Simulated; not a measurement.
# ZnSnN2 (Pna2_1): G0W0 levels on several kinds of atomic data

How far do the atomic datasets move the G0W0 levels of ZnSnN2 (Pna2_1)?

Method: G0W0 on PBE, plane waves, several kinds of atomic data.

Report form: the programs' logs are mostly left out.

## Step 1: Starting point

The structure is orthorhombic, space group Pna2_1 (No. 33). The conventional cell has a = 5.854 Å, b = 6.737 Å, c = 5.481 Å, α = 90.00°, β = 90.00°, γ = 90.00°. Nearest to Zn lie 4 N at 2.05 to 2.07 Å. Nearest to Sn lie 4 N at 2.06 to 2.08 Å. Nearest to N lie 2 Zn at 2.05 to 2.07 Å and 2 Sn at 2.07 to 2.08 Å. Nearest to N lie 2 Zn at 2.05 Å and 2 Sn at 2.06 to 2.07 Å. Farther neighbours and most contacts between anions are not listed.

As a file:

```cif
data_structure
_symmetry_space_group_name_H-M 'P 1'
_symmetry_Int_Tables_number 1
_cell_length_a 5.8543
_cell_length_b 6.7375
_cell_length_c 5.4806
_cell_angle_alpha 90.000
_cell_angle_beta 90.000
_cell_angle_gamma 90.000
_cell_volume 216.17
loop_
_atom_site_label
_atom_site_type_symbol
_atom_site_fract_x
_atom_site_fract_y
_atom_site_fract_z
_atom_site_occupancy
Zn1 Zn 0.58306 0.87495 0.99881 1
Zn2 Zn 0.41694 0.12505 0.49881 1
Zn3 Zn 0.91694 0.37495 0.49881 1
Zn4 Zn 0.08306 0.62505 0.99881 1
Sn5 Sn 0.58840 0.37506 0.99927 1
Sn6 Sn 0.41160 0.62494 0.49927 1
Sn7 Sn 0.91160 0.87506 0.49927 1
Sn8 Sn 0.08840 0.12494 0.99927 1
N9 N 0.58240 0.37437 0.37835 1
N10 N 0.41760 0.62563 0.87835 1
N11 N 0.91760 0.87437 0.87835 1
N12 N 0.08240 0.12563 0.37835 1
N13 N 0.57972 0.87579 0.37356 1
N14 N 0.42028 0.12421 0.87356 1
N15 N 0.92028 0.37579 0.87356 1
N16 N 0.07972 0.62421 0.37356 1
```

The cell and positions are those that the Materials Project relaxed with its own functionals (PBE, PBE+U or r2SCAN), kept fixed.

## Step 2: PAW set soft_1 data

Now the one-shot GW correction: screening in the RPA, then the self-energy of the levels asked for. This step takes PAW set soft_1 files.

This step: G0W0 on PBE, plane waves, PAW; PAW set soft_1.

Input file input.yaml:

```yaml
crystal:
  lattice:
    - [5.8542731, 0.0, 0.0]
    - [0.0, 6.7374542, 0.0]
    - [0.0, 0.0, 5.48058331]
  atoms:
    - { symbol: Zn, position: [0.58306262, 0.87494525, 0.99881237] }
    - { symbol: Zn, position: [0.41693738, 0.12505475, 0.49881237] }
    - { symbol: Zn, position: [0.91693738, 0.37494525, 0.49881237] }
    - { symbol: Zn, position: [0.08306262, 0.62505475, 0.99881237] }
    - { symbol: Sn, position: [0.58840042, 0.37506264, 0.9992746] }
    - { symbol: Sn, position: [0.41159958, 0.62493736, 0.4992746] }
    - { symbol: Sn, position: [0.91159958, 0.87506264, 0.4992746] }
    - { symbol: Sn, position: [0.08840042, 0.12493736, 0.9992746] }
    - { symbol: "N", position: [0.58239595, 0.37436694, 0.37835473] }
    - { symbol: "N", position: [0.41760405, 0.62563306, 0.87835473] }
    - { symbol: "N", position: [0.91760405, 0.87436694, 0.87835473] }
    - { symbol: "N", position: [0.08239595, 0.12563306, 0.37835473] }
    - { symbol: "N", position: [0.57971582, 0.87578583, 0.37355931] }
    - { symbol: "N", position: [0.42028418, 0.12421417, 0.87355931] }
    - { symbol: "N", position: [0.92028418, 0.37578583, 0.87355931] }
    - { symbol: "N", position: [0.07971582, 0.62421417, 0.37355931] }
kpoints:
  mp_grid: { grid: [2, 2, 2] }
hamiltonian:
  xc: pbe
  pseudopotentials: { kind: paw, paw: { folder: soft_1 } }
scf:
  occupations: { method: fixed }
gw:
  n_empty_bands: 901
  ecut_chi: 150.0
  qp_bands: [v6, c3]
  qp_kpoints: [[0, 0, 0]]
  screening: { model: contour_deformation }
```

The run is started by

```
$ dft run input.yaml --threads 2 --pin off --max-ram 92160MiB --backend cuda --events-out ev --progress --plain --runs-dir out --devices 1 --max-vram 13GiB
```

Elapsed: 31 s, on 1 × NVIDIA H100 80GB HBM3 (shared by 6 runs) with 2 threads of AMD EPYC 7R13 (Zen 3), shared host; peak memory 2.1 GiB; 44 s of CPU time.

This step gave:

```yaml
bands_summed: 973
rpa_eps_infinity_on_this_mesh_eigenvalues: 541.4, 728.0, 1156
plane_waves_in_the_screening_matrix: 905
q_points_in_the_mesh: 8
least_direct_g0w0_gap_on_the_computed_points: 0.7085 eV
```

## Step 3: Hard PAW data

This step: G0W0 on PBE, plane waves, PAW.

input.yaml, as its differences from that of step 2:

```diff
@@ -26,3 +26,3 @@
   xc: pbe
-  pseudopotentials: { kind: paw, paw: { folder: soft_1 } }
+  pseudopotentials: { kind: paw, source: dft }
 scf:
```

It took 64 s on 1 × NVIDIA H100 80GB HBM3 (shared by 6 runs) with 2 threads; peak memory 3.8 GiB.

Numbers from this step:

```
bands summed                                 : 1005
RPA ε∞ on this mesh (eigenvalues)            : 478.8, 626.7, 970.6
plane waves in the screening matrix          : 905
q-points in the mesh                         : 8
least direct G0W0 gap on the computed points : 0.7035 eV
```

## Step 4: Norm-conserving data

This step: G0W0 on PBE, plane waves, norm-conserving pseudopotentials.

input.yaml, as its differences from that of step 3:

```diff
@@ -26,3 +26,3 @@
   xc: pbe
-  pseudopotentials: { kind: paw, source: dft }
+  pseudopotentials: { kind: nc }
 scf:
```

Wall time 56 s (1 × NVIDIA H100 80GB HBM3 (shared by 6 runs) with 2 threads); peak memory 5.3 GiB.

This step gave:

| Property | Result |
| --- | --- |
| bands summed | 989 |
| RPA ε∞ on this mesh (eigenvalues) | 499.2, 651.3, 1017 |
| plane waves in the screening matrix | 905 |
| least direct G0W0 gap on the computed points | 0.7078 eV |

## Step 5: The levels at Γ

PBE levels at Γ, in eV from the top filled level at Γ, which need not be the valence top:

| band | PAW set soft_1 | hard PAW | norm-conserving |
| --- | --- | --- | --- |
| v6 | -0.879 | -0.878 | -0.876 |
| v5 | -0.872 | -0.871 | -0.870 |
| v4 | -0.780 | -0.779 | -0.778 |
| v3 | -0.078 | -0.077 | -0.077 |
| v2 | -0.039 | -0.039 | -0.039 |
| v1 | 0.000 | 0.000 | 0.000 |
| c1 | 0.196 | 0.209 | 0.206 |
| c2 | 2.793 | 2.802 | 2.799 |
| c3 | 3.681 | 3.689 | 3.686 |

G0W0 levels at Γ, in eV from the top filled level at Γ, which need not be the valence top:

| band | PAW set soft_1 | hard PAW | norm-conserving |
| --- | --- | --- | --- |
| v6 | -0.975 | -0.975 | -0.970 |
| v5 | -0.987 | -0.986 | -0.981 |
| v4 | -0.923 | -0.921 | -0.915 |
| v3 | -0.075 | -0.077 | -0.075 |
| v2 | -0.050 | -0.049 | -0.050 |
| v1 | 0.000 | 0.000 | 0.000 |
| c1 | 0.709 | 0.704 | 0.708 |
| c2 | 3.449 | 3.445 | 3.449 |
| c3 | 4.446 | 4.442 | 4.449 |

Times are wall times on 1 × NVIDIA H100 80GB HBM3 (shared by 6 runs) with 2 threads of AMD EPYC 7R13 (Zen 3), shared host, good to a factor of about two.

| data | cutoff (eV) | plane waves | electrons | time | host memory (GiB) |
| --- | --- | --- | --- | --- | --- |
| PAW set soft_1 | 420 | 4231 | 144.0 | 31 s | 2.1 |
| hard PAW | 870 | 12571 | 208.0 | 64 s | 3.8 |
| norm-conserving | 1240 | 21389 | 176.0 | 56 s | 5.3 |

## Step 6: Summary of results

| Quantity | Value |
| --- | --- |
| PAW set soft_1 | direct gap at Γ 0.71 eV (start 0.20 eV) |
| hard PAW | direct gap at Γ 0.70 eV (start 0.21 eV) |
| norm-conserving | direct gap at Γ 0.71 eV (start 0.21 eV) |
| settings | 2×2×2 mesh, 901 empty bands, screening to 150 eV |

**Reading.** Against the hard PAW run, the direct G0W0 gap at Γ differs by +0.01 eV (PAW set soft_1) and +0.004 eV (norm-conserving), and the starting gap by −0.01 and −0.003 eV. The largest difference in any level is +0.01 eV, for c3 on norm-conserving data. All runs share mesh, empty bands and screening cutoff, which are modest; harder data converge more slowly in bands, so part of the differences is basis error. On this mesh the RPA ε∞ passes 90, more than nearly any semiconductor shows; a coarse mesh does this where one point with a narrow direct gap carries much weight. The screening is then too strong, and the G0W0 gap should not be taken as the material's. A d shell, filled or nearly so, lies near the gap. One-shot GW converges very slowly in bands there, not always from below, and on a semilocal start the gap tends to come out low; starts rich in exact exchange can overshoot instead. The many-body steps are scalar-relativistic: spin-orbit coupling is not in them.

[Paths, hosts, dates, memory and timing lines, banners, echoed tables and standing remarks are left out of the program output.]

[Logs are printed without paths, hosts, clocks, repeated set-up lines and the standing remarks that a program may print on its own settings, such as how far it seeks lower states.]

[Runs of the session that timed out or met a known fault of the program may be left out.]

[Cells called generated may have been cut or substituted from an entry of the Crystallography Open Database or the Materials Project.]

[Hosts, paths, dates, database ids (printed as entryN), source tags and the programs' standing remarks are cut or masked in the printed files.]
